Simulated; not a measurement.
Planning a run of the program on ZrSe2 (P-3m1). The input:

```yaml
crystal:
  lattice:
    - [3.766, 0.0, 0.0]
    - [-1.883, 3.261452, 0.0]
    - [0.0, 0.0, 6.15]
  atoms:
    - { symbol: Zr, position: [0.0, 0.0, 0.0] }
    - { symbol: Se, position: [0.6666666667, 0.3333333333, 0.7419461872] }
    - { symbol: Se, position: [0.3333333333, 0.6666666667, 0.2580538128] }
kpoints:
  mp_grid: { grid: [12, 12, 4] }
  band_path:
    path:
      - [0.0, 0.0, 0.0]
      - [0.49999998, 3.0e-08, 0.0]
      - [0.33333332, 0.33333337, 0.0]
      - [0.0, 0.0, 0.5]
      - [0.49999998, 3.0e-08, 0.5]
      - [0.33333332, 0.33333337, 0.5]
    npoints: 1
hamiltonian:
  xc: pbe
  pseudopotentials: { kind: paw_fr, paw: { folder: soft_1 } }
scf:
  occupations: { method: fermi_dirac, width: 0.02 }
  n_extra_bands: 10
magnetization:
  noncollinear: true
  spin_orbit: true
output:
  eigenvalues: true
  write_density: true
  write_potential: true
  elf: true
  volumetric_format: npy
```

```sh
dft run input.yaml --threads 3 --pin off --max-ram 92160MiB --backend cuda --events-out ev --progress --plain --runs-dir out --devices 1 --max-vram 13GiB
```

Estimate wall time and host memory on 1 × NVIDIA H100 80GB HBM3 (shared by 6 runs) with 3 threads of AMD EPYC 7R13 (Zen 3), shared host.

It took 16 s; on shared hardware allow 7.8 s to 31 s. Peak host memory was 1.1 GiB. The sizes that set the cost: 1473 plane waves a state, 69 irreducible k points and 11 SCF cycles.

[Paths, hosts, dates, memory and timing lines, banners, echoed tables and standing remarks are left out of the program output.]

[Logs are printed without paths, hosts, clocks, repeated set-up lines and the standing remarks that a program may print on its own settings, such as how far it seeks lower states.]

[Runs of the session that timed out or met a known fault of the program may be left out.]

[Cells called generated may have been cut or substituted from an entry of the Crystallography Open Database or the Materials Project.]

[Hosts, paths, dates, database ids (printed as entryN), source tags and the programs' standing remarks are cut or masked in the printed files.]
